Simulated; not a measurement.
# AlN: band edges against volume, part 2 of 3

How do the gap and the masses of AlN follow its volume? The cell was relaxed beforehand at this level; its volume lies 2.4 % under that of the starting entry.

DFT r2SCAN, scalar-relativistic, plane waves, PAW; PAW set soft_1.

So far, gap on the ground-state mesh (eV): step 2 (tight relaxation) 5.52; step 4 (band edges, V/V0 = 1) 5.52; step 6 (band edges, V/V0 = 0.98) 5.73; step 10 (band edges, V/V0 = 0.96) 5.92.

## 11. Cell, V/V0 = 1.04

The cell differs from the one that the last finished run ended in (a 2.816 → 2.892 Å, b 2.816 → 2.892 Å, c 2.816 → 2.892 Å).

Input file input.yaml:

```yaml
crystal:
  lattice:
    - [0.0, 2.0448478546, 2.0448478546]
    - [2.0448478546, 0.0, 2.0448478546]
    - [2.0448478546, 2.0448478546, 0.0]
  atoms:
    - { symbol: Al, position: [0.5, 0.5, 0.5] }
    - { symbol: "N", position: [0.0, 0.0, 0.0] }
kpoints:
  mp_grid: { grid: [8, 8, 8] }
hamiltonian:
  xc: r2scan
  pseudopotentials: { kind: paw, paw: { folder: soft_1 } }
scf:
  occupations: { method: gaussian, width: 0.02 }
output:
  forces: true
  stress: true
  eigenvalues: true
basis:
  ecutwfc: 600.0
```

On the command line:

```
$ dft run input.yaml --threads 4 --pin off --max-ram 9216MiB --backend cpu --events-out ev --progress --plain --runs-dir out
```

Numbers of over 12 decimals in the logs are rounded to 6 here.

The log of the run:

```text
[...]
Crystal: 2 atoms, lattice volume = 17.101 Å³
Basis set: ecut = 600 eV, 537 PW (Γ), exchange–correlation on 96×96×96 points (64 copies of the dense FFT grid, shifted against one another)
Bands: 8, of which v1, the nominal top of the filled ones, is band 4 counted from 1 (3 counted from 0)
Symmetry: 48 space group operations
[...]
k-points: 29 of 512
[...]
Free energy (F): -928.135879 eV
[...]
Internal energy: -928.135879 eV  (E = F + TS)
E sigma→0 (E₀):  -928.135879 eV
Fermi energy:    13.117349 eV
[...]
--- Stress (GPa, compression-positive) ---
      -10.026733       0.000000      -0.000000
        0.000000     -10.026733      -0.000000
        0.000000      -0.000000     -10.026733
  P = ⅓ Tr σ = -10.0267 GPa (-100.267 kbar)
--- Band table (eV; the first three rows and the last of 29) ---
[...]
[key lines of the parts left out:]
SCF converged after 7 iterations
```

It took 0.58 s on 4 threads of Arm Neoverse V1, shared host; peak memory 0.31 GiB; 1.6 s of CPU time.

The pressure is -10.03 GPa.

The run ends at a pressure of -10.03 GPa.

## 12. Band edges, V/V0 = 1.04

input.yaml, the sections that differ from step 11:

```yaml
scf:
  occupations: { method: gaussian, width: 0.01 }
  n_extra_bands: 8
output:
  eigenvalues: true
  eigenstates:
    kpoints:
      - [0.0, 0.5, 0.5]
      - [0.0, 0.502603581, 0.502603581]
      - [0.002603581, 0.5, 0.502603581]
      - [0.002603581, 0.502603581, 0.5]
      - [0.00184101, 0.50184101, 0.50368202]
      - [-0.00184101, 0.50184101, 0.5]
      - [0.00184101, 0.50368202, 0.50184101]
      - [-0.00184101, 0.5, 0.50184101]
      [... 98 more points cut here ...]
checkpoint:
  read: start.run
  write: ck
  compress: false
  write_wavefunctions: false
  write_every: 100000
# crystal, kpoints, hamiltonian, basis: as in step 11
```

The log of the run:

```text
[...]
Crystal: 2 atoms, lattice volume = 17.101 Å³
Basis set: ecut = 600 eV, 537 PW (Γ), exchange–correlation on 96×96×96 points (64 copies of the dense FFT grid, shifted against one another)
Bands: 12, of which v1, the nominal top of the filled ones, is band 4 counted from 1 (3 counted from 0)
Symmetry: 48 space group operations
[...]
k-points: 29 of 512
[...]
Fermi energy:    13.117358 eV
[...]
--- Band table (eV; the first three rows and the last of 29) ---
  k-point 0: bands = [-7.5264, 10.5515, 10.5515, 10.5515, 16.5092, 23.3390, 23.3390, 23.3390, ... 4 higher]
  k-point 1: bands = [-7.2141, 9.0388, 10.3663, 10.3663, 17.4236, 22.2729, 23.7680, 23.7680, ... 4 higher]
  k-point 2: bands = [-6.3325, 6.1916, 9.9624, 9.9624, 17.9100, 22.4019, 23.5165, 23.5165, ... 4 higher]
  k-point 28: bands = [-3.3770, 4.9260, 4.9260, 6.6995, 19.2185, 22.0279, 22.0279, 23.4230, ... 4 higher]
[key lines of the parts left out:]
SCF converged after 2 iterations
Free energy (F): -928.135879 eV
```

It took 0.84 s on 4 threads; peak memory 0.29 GiB; 2.6 s of CPU time.

Principal masses from central differences at 0.008 and 0.03 1/Å; none where several bands meet, where no mass tensor could be fitted or where the gap at the point is too small for a parabola. Band extrema:

```tsv
band	point	k1	k2	k3	valleys in the zone	degeneracy	E - E_VBM (eV)	direct gap there (eV)	m1 (m_e)	m2 (m_e)	m3 (m_e)	DOS mass of one valley (m_e)	conductivity mass (m_e)	non-parabolicity (1/eV)
conduction	X	0	0.5	0.5	3	1	5.132	7.934	0.331	0.331	0.563	0.395	0.384	-
valence	Γ	0	0	0	1	3	0	5.958	-	-	-	-	-	-
```

The gap is 5.132 eV, -393 meV against the first member of the series.

## 13. Cell, V/V0 = 0.94

The cell differs from the one that the last finished run ended in (a 2.892 → 2.796 Å, b 2.892 → 2.796 Å, c 2.892 → 2.796 Å).

input.yaml, the sections that differ from step 12:

```yaml
crystal:
  lattice:
    - [0.0, 1.9770872631, 1.9770872631]
    - [1.9770872631, 0.0, 1.9770872631]
    - [1.9770872631, 1.9770872631, 0.0]
  atoms:
    - { symbol: Al, position: [0.5, 0.5, 0.5] }
    - { symbol: "N", position: [0.0, 0.0, 0.0] }
scf:
  occupations: { method: gaussian, width: 0.02 }
output:
  forces: true
  stress: true
  eigenvalues: true
# kpoints, hamiltonian, basis: as in step 12
# checkpoint: removed
```

The log of the run:

```text
[...]
Crystal: 2 atoms, lattice volume = 15.456 Å³
Basis set: ecut = 600 eV, 531 PW (Γ), exchange–correlation on 96×96×96 points (64 copies of the dense FFT grid, shifted against one another)
Bands: 8, of which v1, the nominal top of the filled ones, is band 4 counted from 1 (3 counted from 0)
Symmetry: 48 space group operations
[...]
k-points: 29 of 512
[...]
Free energy (F): -928.100829 eV
[...]
Internal energy: -928.100829 eV  (E = F + TS)
E sigma→0 (E₀):  -928.100829 eV
Fermi energy:    14.942578 eV
[...]
--- Stress (GPa, compression-positive) ---
       19.252254       0.000000      -0.000000
       -0.000000      19.252254      -0.000000
       -0.000000      -0.000000      19.252254
  P = ⅓ Tr σ = 19.2523 GPa (192.523 kbar)
--- Band table (eV; the first three rows and the last of 29) ---
[...]
[key lines of the parts left out:]
SCF converged after 7 iterations
```

The job ended after 0.57 s (4 threads; peak memory 0.31 GiB).

The pressure is 19.25 GPa.

The run ends at a pressure of 19.25 GPa.

## 14. Band edges, V/V0 = 0.94

input.yaml, the sections that differ from step 13:

```yaml
scf:
  occupations: { method: gaussian, width: 0.01 }
  n_extra_bands: 8
output:
  eigenvalues: true
  eigenstates:
    kpoints:
      - [0.0, 0.5, 0.5]
      - [0.0, 0.502517306, 0.502517306]
      - [0.002517306, 0.5, 0.502517306]
      - [0.002517306, 0.502517306, 0.5]
      - [0.001780004, 0.501780004, 0.503560008]
      - [-0.001780004, 0.501780004, 0.5]
      - [0.001780004, 0.503560008, 0.501780004]
      - [-0.001780004, 0.5, 0.501780004]
      [... 98 more points cut here ...]
checkpoint:
  read: start.run
  write: ck
  compress: false
  write_wavefunctions: false
  write_every: 100000
# crystal, kpoints, hamiltonian, basis: as in step 13
```

The log of the run:

```text
[...]
Crystal: 2 atoms, lattice volume = 15.456 Å³
Basis set: ecut = 600 eV, 531 PW (Γ), exchange–correlation on 96×96×96 points (64 copies of the dense FFT grid, shifted against one another)
Bands: 12, of which v1, the nominal top of the filled ones, is band 4 counted from 1 (3 counted from 0)
Symmetry: 48 space group operations
[...]
k-points: 29 of 512
[...]
Fermi energy:    14.942551 eV
[...]
--- Band table (eV; the first three rows and the last of 29) ---
  k-point 0: bands = [-7.0122, 12.0009, 12.0009, 12.0009, 19.4925, 25.1270, 25.1270, 25.1270, ... 4 higher]
  k-point 1: bands = [-6.6677, 10.4505, 11.7802, 11.7802, 20.2973, 24.1130, 25.6447, 25.6447, ... 4 higher]
  k-point 2: bands = [-5.6888, 7.3985, 11.3018, 11.3018, 20.2955, 24.8031, 25.7166, 25.7166, ... 4 higher]
  k-point 28: bands = [-2.2862, 5.8087, 5.8087, 7.8698, 21.8080, 24.0493, 24.0493, 26.1805, ... 4 higher]
[key lines of the parts left out:]
SCF converged after 2 iterations
Free energy (F): -928.100829 eV
```

The job ended after 0.83 s (4 threads; peak memory 0.28 GiB; 2.6 s of CPU time).

Principal masses from central differences at 0.008 and 0.03 1/Å; none where several bands meet, where no mass tensor could be fitted or where the gap at the point is too small for a parabola. Band extrema:

```tsv
band	point	k1	k2	k3	valleys in the zone	degeneracy	E - E_VBM (eV)	direct gap there (eV)	m1 (m_e)	m2 (m_e)	m3 (m_e)	DOS mass of one valley (m_e)	conductivity mass (m_e)	non-parabolicity (1/eV)
conduction	X	0	0.5	0.5	3	1	5.883	8.955	0.248	0.248	1.01	0.396	0.331	-
valence	Γ	0	0	0	1	3	0	7.492	-	-	-	-	-	-
```

The gap is 5.883 eV, +359 meV against the first member of the series.

## 15. Cell, V/V0 = 1.06

The cell differs from the one that the last finished run ended in (a 2.796 → 2.910 Å, b 2.796 → 2.910 Å, c 2.796 → 2.910 Å).

input.yaml, the sections that differ from step 14:

```yaml
crystal:
  lattice:
    - [0.0, 2.0578727143, 2.0578727143]
    - [2.0578727143, 0.0, 2.0578727143]
    - [2.0578727143, 2.0578727143, 0.0]
  atoms:
    - { symbol: Al, position: [0.5, 0.5, 0.5] }
    - { symbol: "N", position: [0.0, 0.0, 0.0] }
scf:
  occupations: { method: gaussian, width: 0.02 }
output:
  forces: true
  stress: true
  eigenvalues: true
# kpoints, hamiltonian, basis: as in step 14
# checkpoint: removed
```

The log of the run:

```text
[...]
Crystal: 2 atoms, lattice volume = 17.430 Å³
Basis set: ecut = 600 eV, 561 PW (Γ), exchange–correlation on 96×96×96 points (64 copies of the dense FFT grid, shifted against one another)
Bands: 8, of which v1, the nominal top of the filled ones, is band 4 counted from 1 (3 counted from 0)
Symmetry: 48 space group operations
[...]
k-points: 29 of 512
[...]
Free energy (F): -928.110799 eV
[...]
Internal energy: -928.110799 eV  (E = F + TS)
E sigma→0 (E₀):  -928.110799 eV
Fermi energy:    12.765308 eV
[...]
--- Stress (GPa, compression-positive) ---
      -14.343639      -0.000000      -0.000000
       -0.000000     -14.343639      -0.000000
        0.000000       0.000000     -14.343639
  P = ⅓ Tr σ = -14.3436 GPa (-143.436 kbar)
--- Band table (eV; the first three rows and the last of 29) ---
[...]
[key lines of the parts left out:]
SCF converged after 7 iterations
```

Elapsed: 0.58 s, on 4 threads; peak memory 0.31 GiB; 1.7 s of CPU time.

The pressure is -14.34 GPa.

The run ends at a pressure of -14.34 GPa.

## 16. Band edges, V/V0 = 1.06

input.yaml, the sections that differ from step 15:

```yaml
scf:
  occupations: { method: gaussian, width: 0.01 }
  n_extra_bands: 8
output:
  eigenvalues: true
  eigenstates:
    kpoints:
      - [0.0, 0.5, 0.5]
      - [0.0, 0.502620165, 0.502620165]
      - [0.002620165, 0.5, 0.502620165]
      - [0.002620165, 0.502620165, 0.5]
      - [0.001852736, 0.501852736, 0.503705473]
      - [-0.001852736, 0.501852736, 0.5]
      - [0.001852736, 0.503705473, 0.501852736]
      - [-0.001852736, 0.5, 0.501852736]
      [... 98 more points cut here ...]
checkpoint:
  read: start.run
  write: ck
  compress: false
  write_wavefunctions: false
  write_every: 100000
# crystal, kpoints, hamiltonian, basis: as in step 15
```

The log of the run:

```text
[...]
Crystal: 2 atoms, lattice volume = 17.430 Å³
Basis set: ecut = 600 eV, 561 PW (Γ), exchange–correlation on 96×96×96 points (64 copies of the dense FFT grid, shifted against one another)
Bands: 12, of which v1, the nominal top of the filled ones, is band 4 counted from 1 (3 counted from 0)
Symmetry: 48 space group operations
[...]
k-points: 29 of 512
[...]
Fermi energy:    12.765322 eV
[...]
--- Band table (eV; the first three rows and the last of 29) ---
  k-point 0: bands = [-7.6176, 10.2925, 10.2925, 10.2925, 15.9778, 23.0149, 23.0149, 23.0149, ... 4 higher]
  k-point 1: bands = [-7.3112, 8.7847, 10.1134, 10.1134, 16.9110, 21.9409, 23.4264, 23.4264, ... 4 higher]
  k-point 2: bands = [-6.4475, 5.9748, 9.7223, 9.7223, 17.4720, 21.9782, 23.1147, 23.1147, ... 4 higher]
  k-point 28: bands = [-3.5723, 4.7689, 4.7689, 6.4896, 18.7540, 21.6603, 21.6603, 22.9284, ... 4 higher]
[key lines of the parts left out:]
SCF converged after 2 iterations
Free energy (F): -928.110799 eV
```

Elapsed: 0.83 s, on 4 threads; peak memory 0.29 GiB.

Principal masses from central differences at 0.008 and 0.03 1/Å; none where several bands meet, where no mass tensor could be fitted or where the gap at the point is too small for a parabola. Band extrema:

```tsv
band	point	k1	k2	k3	valleys in the zone	degeneracy	E - E_VBM (eV)	direct gap there (eV)	m1 (m_e)	m2 (m_e)	m3 (m_e)	DOS mass of one valley (m_e)	conductivity mass (m_e)	non-parabolicity (1/eV)
conduction	X	0	0.5	0.5	3	1	4.946	7.699	0.328	0.328	0.559	0.391	0.38	-
valence	Γ	0	0	0	1	3	0	5.685	-	-	-	-	-	-
```

The gap is 4.946 eV, -579 meV against the first member of the series.

## 17. Cell, V/V0 = 0.91

The cell differs from the one that the last finished run ended in (a 2.910 → 2.766 Å, b 2.910 → 2.766 Å, c 2.910 → 2.766 Å).

input.yaml, the sections that differ from step 16:

```yaml
crystal:
  lattice:
    - [0.0, 1.9558266125, 1.9558266125]
    - [1.9558266125, 0.0, 1.9558266125]
    - [1.9558266125, 1.9558266125, 0.0]
  atoms:
    - { symbol: Al, position: [0.5, 0.5, 0.5] }
    - { symbol: "N", position: [0.0, 0.0, 0.0] }
scf:
  occupations: { method: gaussian, width: 0.02 }
output:
  forces: true
  stress: true
  eigenvalues: true
# kpoints, hamiltonian, basis: as in step 16
# checkpoint: removed
```

The log of the run:

```text
[...]
Crystal: 2 atoms, lattice volume = 14.963 Å³
Basis set: ecut = 600 eV, 531 PW (Γ), exchange–correlation on 96×96×96 points (64 copies of the dense FFT grid, shifted against one another)
Bands: 8, of which v1, the nominal top of the filled ones, is band 4 counted from 1 (3 counted from 0)
Symmetry: 48 space group operations
[...]
k-points: 29 of 512
[...]
Free energy (F): -928.023539 eV
[...]
Internal energy: -928.023539 eV  (E = F + TS)
E sigma→0 (E₀):  -928.023539 eV
Fermi energy:    15.403708 eV
[...]
--- Stress (GPa, compression-positive) ---
       31.254441       0.000000       0.000000
       -0.000000      31.254441      -0.000000
       -0.000000       0.000000      31.254441
  P = ⅓ Tr σ = 31.2544 GPa (312.544 kbar)
--- Band table (eV; the first three rows and the last of 29) ---
[...]
[key lines of the parts left out:]
SCF converged after 7 iterations
```

It took 0.56 s on 4 threads; peak memory 0.31 GiB.

The pressure is 31.25 GPa.

The run ends at a pressure of 31.25 GPa.

## 18. Band edges, V/V0 = 0.91

input.yaml, the sections that differ from step 17:

```yaml
scf:
  occupations: { method: gaussian, width: 0.01 }
  n_extra_bands: 8
output:
  eigenvalues: true
  eigenstates:
    kpoints:
      - [0.0, 0.5, 0.5]
      - [0.0, 0.502490236, 0.502490236]
      - [0.002490236, 0.5, 0.502490236]
      - [0.002490236, 0.502490236, 0.5]
      - [0.001760863, 0.501760863, 0.503521725]
      - [-0.001760863, 0.501760863, 0.5]
      - [0.001760863, 0.503521725, 0.501760863]
      - [-0.001760863, 0.5, 0.501760863]
      [... 98 more points cut here ...]
checkpoint:
  read: start.run
  write: ck
  compress: false
  write_wavefunctions: false
  write_every: 100000
# crystal, kpoints, hamiltonian, basis: as in step 17
```

The log of the run:

```text
[...]
Crystal: 2 atoms, lattice volume = 14.963 Å³
Basis set: ecut = 600 eV, 531 PW (Γ), exchange–correlation on 96×96×96 points (64 copies of the dense FFT grid, shifted against one another)
Bands: 12, of which v1, the nominal top of the filled ones, is band 4 counted from 1 (3 counted from 0)
Symmetry: 48 space group operations
[...]
k-points: 29 of 512
[...]
Fermi energy:    15.403685 eV
[...]
--- Band table (eV; the first three rows and the last of 29) ---
  k-point 0: bands = [-6.8351, 12.4940, 12.4940, 12.4940, 20.5101, 25.7256, 25.7256, 25.7256, ... 4 higher]
  k-point 1: bands = [-6.4800, 10.9274, 12.2606, 12.2606, 21.2722, 24.7357, 26.2709, 26.2709, ... 4 higher]
  k-point 2: bands = [-5.4690, 7.8071, 11.7559, 11.7559, 21.0789, 25.6345, 26.4471, 26.4471, ... 4 higher]
  k-point 28: bands = [-1.9156, 6.1105, 6.1105, 8.2668, 22.6850, 24.7241, 24.7241, 27.1144, ... 4 higher]
[key lines of the parts left out:]
SCF converged after 2 iterations
Free energy (F): -928.023539 eV
```

Wall time 0.82 s (4 threads); peak memory 0.28 GiB.

Principal masses from central differences at 0.008 and 0.03 1/Å; none where several bands meet, where no mass tensor could be fitted or where the gap at the point is too small for a parabola. Band extrema:

```tsv
band	point	k1	k2	k3	valleys in the zone	degeneracy	E - E_VBM (eV)	direct gap there (eV)	m1 (m_e)	m2 (m_e)	m3 (m_e)	DOS mass of one valley (m_e)	conductivity mass (m_e)	non-parabolicity (1/eV)
conduction	X	0	0.5	0.5	3	1	5.819	8.981	0.236	0.236	0.993	0.381	0.316	-
valence	Γ	0	0	0	1	3	0	8.016	-	-	-	-	-	-
```

The gap is 5.819 eV, +295 meV against the first member of the series.

(Continued in part 3 of 3.)

[Launcher and loader lines and one remark on files are left out of these logs.]

[Logs are printed without paths, hosts, clocks, repeated set-up lines and the standing remarks that a program may print on its own settings, such as how far it seeks lower states.]

[Hosts, paths, dates, database ids (printed as entryN), source tags and the programs' standing remarks are cut or masked in the printed files.]
